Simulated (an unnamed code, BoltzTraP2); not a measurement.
## Band extrema and thermoelectric coefficients of ZnCdS2

Aim: where do the bands of ZnCdS2 have their extrema, how heavy are electrons and holes, and what Seebeck coefficient follows?

Method: DFT LDA, scalar-relativistic, plane waves, PAW, in the unnamed code.

Most raw output is cut from this account.

## Step 1: The structure

Symmetry: P3m1, No. 156, trigonal system. Conventional cell: a = 4.011 Å, b = 4.011 Å, c = 6.631 Å, α = 90.00°, β = 90.00°, γ = 120.00°. Nearest to Zn lie 4 S at 2.35 to 2.42 Å. Nearest to Cd lie 4 S at 2.52 to 2.56 Å. S has 3 Zn at 2.42 Å and 1 Cd at 2.56 Å nearest. Nearest to S lie 1 Zn at 2.35 Å and 3 Cd at 2.52 Å. Farther neighbours and most contacts between anions are not listed.

## Step 2: A first look on a coarse mesh

A coarse mesh with broad smearing shows cheaply whether there is a gap and how far the cell is from rest. The later settings follow from it.

File input.yaml:

```yaml
crystal:
  lattice:
    - [4.010802, 0.0, 0.0]
    - [-2.005401, 3.473456, 0.0]
    - [0.0, 0.0, 6.630601]
  atoms:
    - { symbol: Zn, position: [0.0, 0.0, 0.999764] }
    - { symbol: Cd, position: [0.333333, 0.666667, 0.505625] }
    - { symbol: S, position: [0.333333, 0.666667, 0.892013] }
    - { symbol: S, position: [0.0, 0.0, 0.354598] }
kpoints:
  mp_grid: { grid: [6, 6, 4] }
hamiltonian:
  xc: lda
scf:
  occupations: { method: gaussian, width: 0.1 }
output:
  forces: true
  stress: true
  eigenvalues: true
```

The run is started by

```console
> dft run input.yaml --threads 2 --pin off --max-ram 5120MiB --backend cpu --events-out ev --progress --plain --runs-dir out
```

Wall time 2.5 s (2 threads of Intel Xeon 6975P-C (Granite Rapids), shared host); peak memory 0.38 GiB.

This step gave:

| Property | Result |
| --- | --- |
| free energy | -13105.8035 eV |
| pressure | -5.509 GPa |
| energy per atom | -3276.4509 eV |
| volume per atom | 23.09 Å³ |
| VBM k | 0, 0, 0 |
| CBM k | 0, 0, 0 |
| gap on the ground-state mesh | 1.047 eV |
| direct gap on the ground-state mesh | 1.047 eV |

Force by atom:

```
atom  x (eV/Å)  y (eV/Å)  z (eV/Å)    size
 Zn1    0.0000    0.0000    0.0614  0.0614
 Cd2    0.0000    0.0000   -0.0674  0.0674
  S3    0.0000    0.0000   -0.0642  0.0642
  S4    0.0000    0.0000    0.0701  0.0701
```

The cell starts stretched (-5.5 GPa), and the mesh shows a gap of 1.05 eV.

## Step 3: Relaxation

Band edges move by tens of meV for each per cent of volume, so cell and ions are relaxed before anything is read from the bands.

input.yaml, the sections that differ from step 2:

```yaml
kpoints:
  mp_grid: { grid: [9, 9, 4] }
scf:
  occupations: { method: gaussian, width: 0.02 }
output:
  forces: true
  stress: true
  eigenvalues: true
  write_density: true
  write_potential: true
  elf: true
  volumetric_format: npy
relax:
  adjacent_minimum: "off"
  f_tol: 0.005
  max_steps: 80
  cell: { stress_tol: 0.05 }
# crystal, hamiltonian: as in step 2
```

Wall time 22 s (2 threads); peak memory 0.46 GiB; 42 s of CPU time.

Relaxation path:

```
step  energy less that of the first step (eV)  largest force component (eV/Å)  pressure (GPa)  volume (Å³)
   1                                   0.0000                          0.0712           -5.51        92.37
   2                                  -0.1378                          0.2796           -0.84        85.63
   3                                  -0.1479                          0.0771            0.21        84.22
   4                                  -0.1486                          0.0104            0.00        84.44
   5                                  -0.1486                          0.0040           -0.02        84.45
  6*                                  -0.1473                          0.0045           -0.02        84.45
```

Relaxation steps marked * repeat the geometry before them on a plane-wave basis chosen anew for their cell, so energy and pressure can jump there.

The run keeps the 6 symmetry operations that it works with, so distortions that break them were not tested.

```
conventional cell, symmetrised  before  after  change
                         a (Å)   4.011  3.886  -3.1 %
                         b (Å)   4.011  3.886  -3.1 %
                         c (Å)   6.631  6.459  -2.6 %
              volume (Å³/atom)   23.09  21.11  -8.6 %
```

The atoms that moved most (Å, as changes of fractional coordinates times the final cell):

```
atom     dx     dy      dz  length
 Cd2  0.000  0.000   0.013   0.013
  S4  0.000  0.000  -0.008   0.008
```

Final coordinates:

```xyz
4
Lattice="3.8857 0.0000 0.0000 -1.9428 3.3651 0.0000 0.0000 0.0000 6.4588" Properties=species:S:1:pos:R:3 pbc="T T T"
Zn    0.0000    0.0000    6.4534
Cd    0.0000    2.2434    3.2792
S     0.0000    2.2434    5.7595
S     0.0000    0.0000    2.2825
```

Numbers from this step:

```
free energy                         : -13105.9539 eV
pressure                            : -0.02353 GPa
energy per atom                     : -3276.4885 eV
volume per atom                     : 21.11 Å³
gap on the ground-state mesh        : 1.296 eV
direct gap on the ground-state mesh : 1.296 eV
```

ELF in the ac plane at fractional y = 0.667, with atoms of Cd and S within 0.2 Å of it. It is the smooth field of the valence electrons, not physical close to the nuclei.

Values, 23 rows by 14 columns, each cell a mean:
```
0.49 0.75 0.85 0.77 0.57 0.56 0.76 0.86 0.78 0.49 0.23 0.16 0.17 0.22
0.58 0.80 0.83 0.58 0.18 0.17 0.54 0.84 0.82 0.58 0.28 0.16 0.17 0.26
0.61 0.80 0.80 0.50 0.11 0.10 0.46 0.81 0.81 0.60 0.30 0.16 0.16 0.28
0.57 0.75 0.81 0.70 0.49 0.48 0.68 0.81 0.77 0.56 0.27 0.13 0.12 0.25
0.46 0.67 0.80 0.84 0.83 0.83 0.84 0.80 0.69 0.45 0.20 0.08 0.08 0.18
0.30 0.49 0.66 0.76 0.80 0.80 0.76 0.66 0.51 0.29 0.12 0.04 0.04 0.10
0.16 0.27 0.36 0.40 0.41 0.41 0.40 0.35 0.28 0.16 0.07 0.03 0.03 0.06
0.12 0.16 0.18 0.19 0.21 0.21 0.19 0.18 0.16 0.12 0.06 0.03 0.03 0.06
0.14 0.18 0.25 0.34 0.39 0.40 0.34 0.25 0.19 0.14 0.09 0.06 0.06 0.08
0.17 0.23 0.37 0.51 0.63 0.64 0.53 0.37 0.24 0.16 0.14 0.13 0.14 0.14
0.18 0.25 0.43 0.62 0.81 0.82 0.64 0.42 0.26 0.17 0.20 0.26 0.26 0.21
0.20 0.23 0.42 0.62 0.81 0.81 0.64 0.41 0.24 0.19 0.32 0.45 0.45 0.34
0.27 0.20 0.33 0.50 0.61 0.61 0.51 0.33 0.19 0.26 0.48 0.62 0.62 0.50
0.38 0.21 0.23 0.35 0.43 0.43 0.36 0.22 0.19 0.37 0.61 0.70 0.70 0.62
0.47 0.27 0.18 0.21 0.26 0.26 0.22 0.17 0.24 0.48 0.67 0.72 0.72 0.67
0.48 0.30 0.17 0.16 0.17 0.18 0.16 0.17 0.27 0.49 0.64 0.69 0.69 0.65
0.39 0.24 0.13 0.09 0.09 0.09 0.09 0.12 0.21 0.40 0.54 0.61 0.61 0.55
0.26 0.14 0.07 0.04 0.04 0.04 0.04 0.06 0.12 0.26 0.39 0.46 0.46 0.40
0.13 0.07 0.04 0.04 0.04 0.04 0.04 0.04 0.06 0.13 0.21 0.26 0.26 0.22
0.10 0.08 0.10 0.14 0.17 0.17 0.14 0.09 0.08 0.10 0.13 0.16 0.16 0.14
0.14 0.20 0.32 0.43 0.50 0.50 0.44 0.31 0.20 0.14 0.14 0.15 0.15 0.14
0.24 0.42 0.63 0.73 0.75 0.75 0.73 0.63 0.44 0.24 0.16 0.16 0.16 0.17
0.35 0.61 0.79 0.83 0.81 0.81 0.83 0.79 0.64 0.34 0.19 0.17 0.17 0.19
```
Columns run along a (3.9 Å), rows up along c (6.5 Å). Atoms in or near the plane, at fractional coordinates: Cd at (0.33, 0.51), S at (0.33, 0.89).

Electrostatic potential energy in the ac plane at fractional y = 0.667, with atoms of Cd and S within 0.2 Å of it. With pseudopotentials it is smooth inside the atoms' cores, unlike the true potential.

Ten even steps from '_' (-29 eV) to '@' (12 eV), each cell a mean:
```
%%%%++________++%%@@%%%%%%%%
%%##::__....__--##%%@@@@@@@@
@@##::__....__::##@@@@@@@@@@
@@%%==________==##@@@@@@@@@@
@@@@##==::::--##%%@@@@@@@@@@
@@@@%%########%%@@@@@@@@@@@@
@@@@@@%%%%%%%%@@@@@@@@@@@@@@
@@@@%%##******%%@@@@@@@@@@@@
@@%%**==----==**%%@@@@@@@@@@
%%##==::::::::==**%%@@@@@@@@
%%**--::____..--**%%@@@@@@@@
%%**--::____::--**%%@@@@@@@@
%%##==::::::::==##%%@@@@@@@@
@@%%**==----==**%%@@@@@@@@@@
@@@@%%##****##%%@@@@@@%%%%@@
@@@@@@@@%%%%@@@@@@@@@@@@@@@@
@@@@@@@@@@@@@@@@@@@@@@@@@@@@
@@@@@@@@@@@@@@@@@@@@@@@@@@@@
@@@@@@@@@@@@@@@@@@@@@@@@@@@@
@@@@@@@@@@@@@@@@@@@@@@@@@@@@
@@@@@@@@@@@@@@@@@@@@@@@@@@@@
@@@@@@%%%%%%%%@@@@@@@@%%%%@@
@@@@##++----++%%%%@@%%%%%%%%
```
Columns run along a (3.9 Å; values clipped at the 3rd and 97th percentile), rows up along c (6.5 Å). Atoms in or near the plane, at fractional coordinates: Cd at (0.33, 0.51), S at (0.33, 0.89).

Valence density in the ac plane at fractional y = 0.667, with atoms of Cd and S within 0.2 Å of it. It is the smooth field of the valence electrons, not physical close to the nuclei.

Ten steps, logarithmic in the rise over the least value, from '_' (0 e/Å³) to '@' (20 e/Å³), each cell a mean:
```
..::------------::..........
..::----::::----::..........
..::----::::----::....______
..::------------::..________
....::--------::..__________
__..::::----::....__________
____..::::::::..____________
__....::----::....__________
__..--==****++--..__________
..::++##%%%%##++::..________
..--**%%@@@@%%**--..________
..--**%%@@@@%%**--..........
..::++##%%%%##==::..........
....--++****++--::..........
......::::::::..............
....__........____..........
____________________........
____________________________
____________________________
____________________________
________......______________
......::::::::....____....__
....::--------::............
```
Columns run along a (3.9 Å), rows up along c (6.5 Å). Atoms in or near the plane, at fractional coordinates: Cd at (0.33, 0.51), S at (0.33, 0.89).

## Step 4: Relaxing the structure

This relaxation starts from the cell in which the run before ended, with a plane-wave basis chosen for that cell.

input.yaml, the sections that differ from step 3:

```yaml
crystal:
  lattice:
    - [3.8856697525, 0.0, 0.0]
    - [-1.9428348763, 3.3650887164, 0.0]
    - [0.0, 0.0, 6.458800889]
  atoms:
    - { symbol: Zn, position: [0.0, 0.0, 0.9991575297] }
    - { symbol: Cd, position: [0.3333333333, 0.6666666667, 0.5077092351] }
    - { symbol: S, position: [0.3333333333, 0.6666666667, 0.891733632] }
    - { symbol: S, position: [0.0, 0.0, 0.3533996031] }
# kpoints, hamiltonian, scf, output, relax: as in step 3
```

Elapsed: 9.1 s, on 2 threads; peak memory 0.42 GiB; 17 s of CPU time.

Little changed from the start: no atom moved by 0.005 Å and no cell edge by 0.1 %.

## Step 5: Tighter thresholds

The runs that follow take small differences, which need a base closer to rest than an ordinary relaxation gives.

input.yaml, the sections that differ from step 4:

```yaml
scf:
  occupations: { method: fixed }
output:
  forces: true
  stress: true
  eigenvalues: true
relax:
  adjacent_minimum: "off"
  f_tol: 0.001
  max_steps: 60
  cell: { stress_tol: 0.01 }
# crystal, kpoints, hamiltonian: as in step 4
```

Run time: 14 s. Hardware: 2 threads; peak memory 0.42 GiB; 28 s of CPU time.

Little changed from the start: no atom moved by 0.005 Å and no cell edge by 0.1 %.

This step gave:

```
pressure                            : 2.06e-4 GPa
gap on the ground-state mesh        : 1.298 eV
direct gap on the ground-state mesh : 1.298 eV
```

## Step 6: Bands over the whole zone

Transport needs the bands over the whole zone. They are solved at fixed density on 18×18×10 points, with empty bands.

File input.yaml:

```yaml
crystal:
  lattice:
    - [3.8856990277, 0.0, 0.0]
    - [-1.9428495139, 3.3651140694, 0.0]
    - [0.0, 0.0, 6.4568597464]
  atoms:
    - { symbol: Zn, position: [0.0, 0.0, 0.9991034596] }
    - { symbol: Cd, position: [0.3333333333, 0.6666666667, 0.507696394] }
    - { symbol: S, position: [0.3333333333, 0.6666666667, 0.8917326509] }
    - { symbol: S, position: [0.0, 0.0, 0.3534674954] }
kpoints:
  mp_grid: { grid: [9, 9, 4] }
  band_path:
    path:
      - [[0.0, 0.0, 0.0], [0.5, 0.0, 0.0], [0.33333333, 0.33333333, 0.0], [0.0, 0.0, 0.0], [0.0, 0.0, 0.5], [0.5, 0.0, 0.5], [0.33333333, 0.33333333, 0.5], [0.0, 0.0, 0.5]]
      - [[0.5, 0.0, 0.5], [0.5, 0.0, 0.0]]
      - [[0.33333333, 0.33333333, 0.5], [0.33333333, 0.33333333, 0.0]]
    npoints: 8
hamiltonian:
  xc: lda
scf:
  occupations: { method: gaussian, width: 0.01 }
  n_extra_bands: 10
output:
  eigenvalues: true
  boltztrap: { nscf_kmesh: [18, 18, 10] }
checkpoint:
  read: start.run
  write: ck
  compress: false
  write_wavefunctions: false
  write_every: 100000
```

Elapsed: 27 s, on 2 threads; peak memory 0.65 GiB.

The electronic bands at the labelled points (eV, zero at the Fermi level of the run; v1 is the highest filled band, c1 the lowest empty one):

```
    point     v4     v3     v2     v1    c1    c2    c3    c4
        Γ  -1.75  -0.94  -0.65  -0.65  0.65  2.19  5.36  5.36
  halfway  -2.84  -2.46  -1.41  -1.08  2.41  3.22  4.71  5.62
        M  -4.01  -3.05  -2.48  -1.50  2.64  3.21  4.07  5.97
  halfway  -4.07  -3.47  -2.62  -2.12  3.53  3.75  4.10  6.01
        K  -4.59  -3.13  -3.02  -2.68  3.20  4.63  4.80  6.30
  halfway  -3.36  -2.75  -1.57  -1.44  2.89  3.98  4.55  4.88
        Γ  -1.75  -0.94  -0.65  -0.65  0.65  2.19  5.36  5.36
  halfway  -1.65  -1.65  -0.77  -0.77  1.54  2.33  5.02  5.43
        A  -1.52  -1.52  -0.93  -0.93  1.99  2.70  4.64  5.54
  halfway  -2.67  -2.25  -2.14  -1.48  2.80  3.40  4.35  5.19
        L  -2.66  -2.52  -2.35  -1.99  2.27  2.64  3.96  4.86
  halfway  -3.44  -2.84  -2.32  -2.12  2.95  3.17  4.53  5.27
        H  -4.04  -3.42  -2.23  -2.10  3.39  3.57  4.80  5.49
  halfway  -2.68  -2.53  -2.24  -1.92  3.13  3.85  4.38  5.24
        A  -1.52  -1.52  -0.93  -0.93  1.99  2.70  4.64  5.54
jump to L  -2.66  -2.52  -2.35  -1.99  2.27  2.64  3.96  4.86
  halfway  -3.41  -2.89  -2.21  -1.71  2.29  2.95  4.42  5.19
        M  -4.01  -3.05  -2.48  -1.50  2.64  3.21  4.07  5.97
jump to H  -4.04  -3.42  -2.23  -2.10  3.39  3.57  4.80  5.49
  halfway  -4.38  -2.98  -2.62  -2.60  3.77  4.02  4.21  5.79
        K  -4.59  -3.13  -3.02  -2.68  3.20  4.63  4.80  6.30
```

On this path the gap is direct, 1.30 eV, with the valence top at Γ and the conduction bottom at Γ.

## Step 7: Effective masses

The curvature is taken from levels at small steps around each extremum, in 13 directions and at two step lengths.

input.yaml, the sections that differ from step 6:

```yaml
kpoints:
  mp_grid: { grid: [9, 9, 4] }
output:
  eigenvalues: true
  eigenstates:
    kpoints:
      - [0.0, 0.0, 0.0]
      - [0.004947426, -0.002473713, 0.0]
      - [0.0, 0.004284596, 0.0]
      - [0.0, 0.0, 0.008221129]
      - [0.003498358, 0.001280488, 0.0]
      - [0.003498358, -0.004778846, 0.0]
      - [0.003498358, -0.001749179, 0.005813216]
      - [0.003498358, -0.001749179, -0.005813216]
      [... 98 more points cut here ...]
# crystal, hamiltonian, scf, checkpoint: as in step 6
```

The job ended after 11 s (2 threads; peak memory 0.43 GiB).

This step gave:

* gap: 1.298 eV
* least direct gap at the extrema: 1.298 eV

Principal masses from central differences at 0.008 and 0.03 1/Å; none where several bands meet, where no mass tensor could be fitted or where the gap at the point is too small for a parabola. Band extrema:

```
      band  point  k1  k2  k3  valleys in the zone  degeneracy  E - E_VBM (eV)  direct gap there (eV)  m1 (m_e)  m2 (m_e)  m3 (m_e)  DOS mass of one valley (m_e)  conductivity mass (m_e)  non-parabolicity (1/eV)
conduction      Γ   0   0   0                    1           1           1.298                  1.298     0.133     0.143     0.143                         0.139                    0.139                        -
   valence      Γ   0   0   0                    1           2               0                  1.298         -         -         -                             -                        -                        -
```

Cartesian directions of the cell. Directional masses, by row:

```
      band  point  branch from the edge  offset from the edge (eV)  m along 100 (m_e)  m along 010 (m_e)  m along 001 (m_e)  m along 110 (m_e)  m along 101 (m_e)  m along 011 (m_e)  m along 111 (m_e)
conduction      Γ                     1                          0              0.143              0.143              0.133              0.143              0.138              0.138              0.139
   valence      Γ                     1                          0               1.63               1.63               1.66               1.63               1.64               1.59               1.68
   valence      Γ                     2                          0              0.145              0.145               1.66              0.145              0.267              0.269              0.208
```

The band alignment (eV, zero at the valence-band maximum):

```
              energy (eV)
conduction Γ         1.30
   valence Γ         0.00
   valence Γ         0.00
```

The refined gap is 1.298 eV, within a few meV of the value on the ground-state mesh.

[end of part 1 of 3]

[Launcher and loader lines and one remark on files are left out of these logs.]

[Logs are printed without paths, hosts, clocks, repeated set-up lines and the standing remarks that a program may print on its own settings, such as how far it seeks lower states.]

[Hosts, paths, dates, database ids (printed as entryN), source tags and the programs' standing remarks are cut or masked in the printed files.]
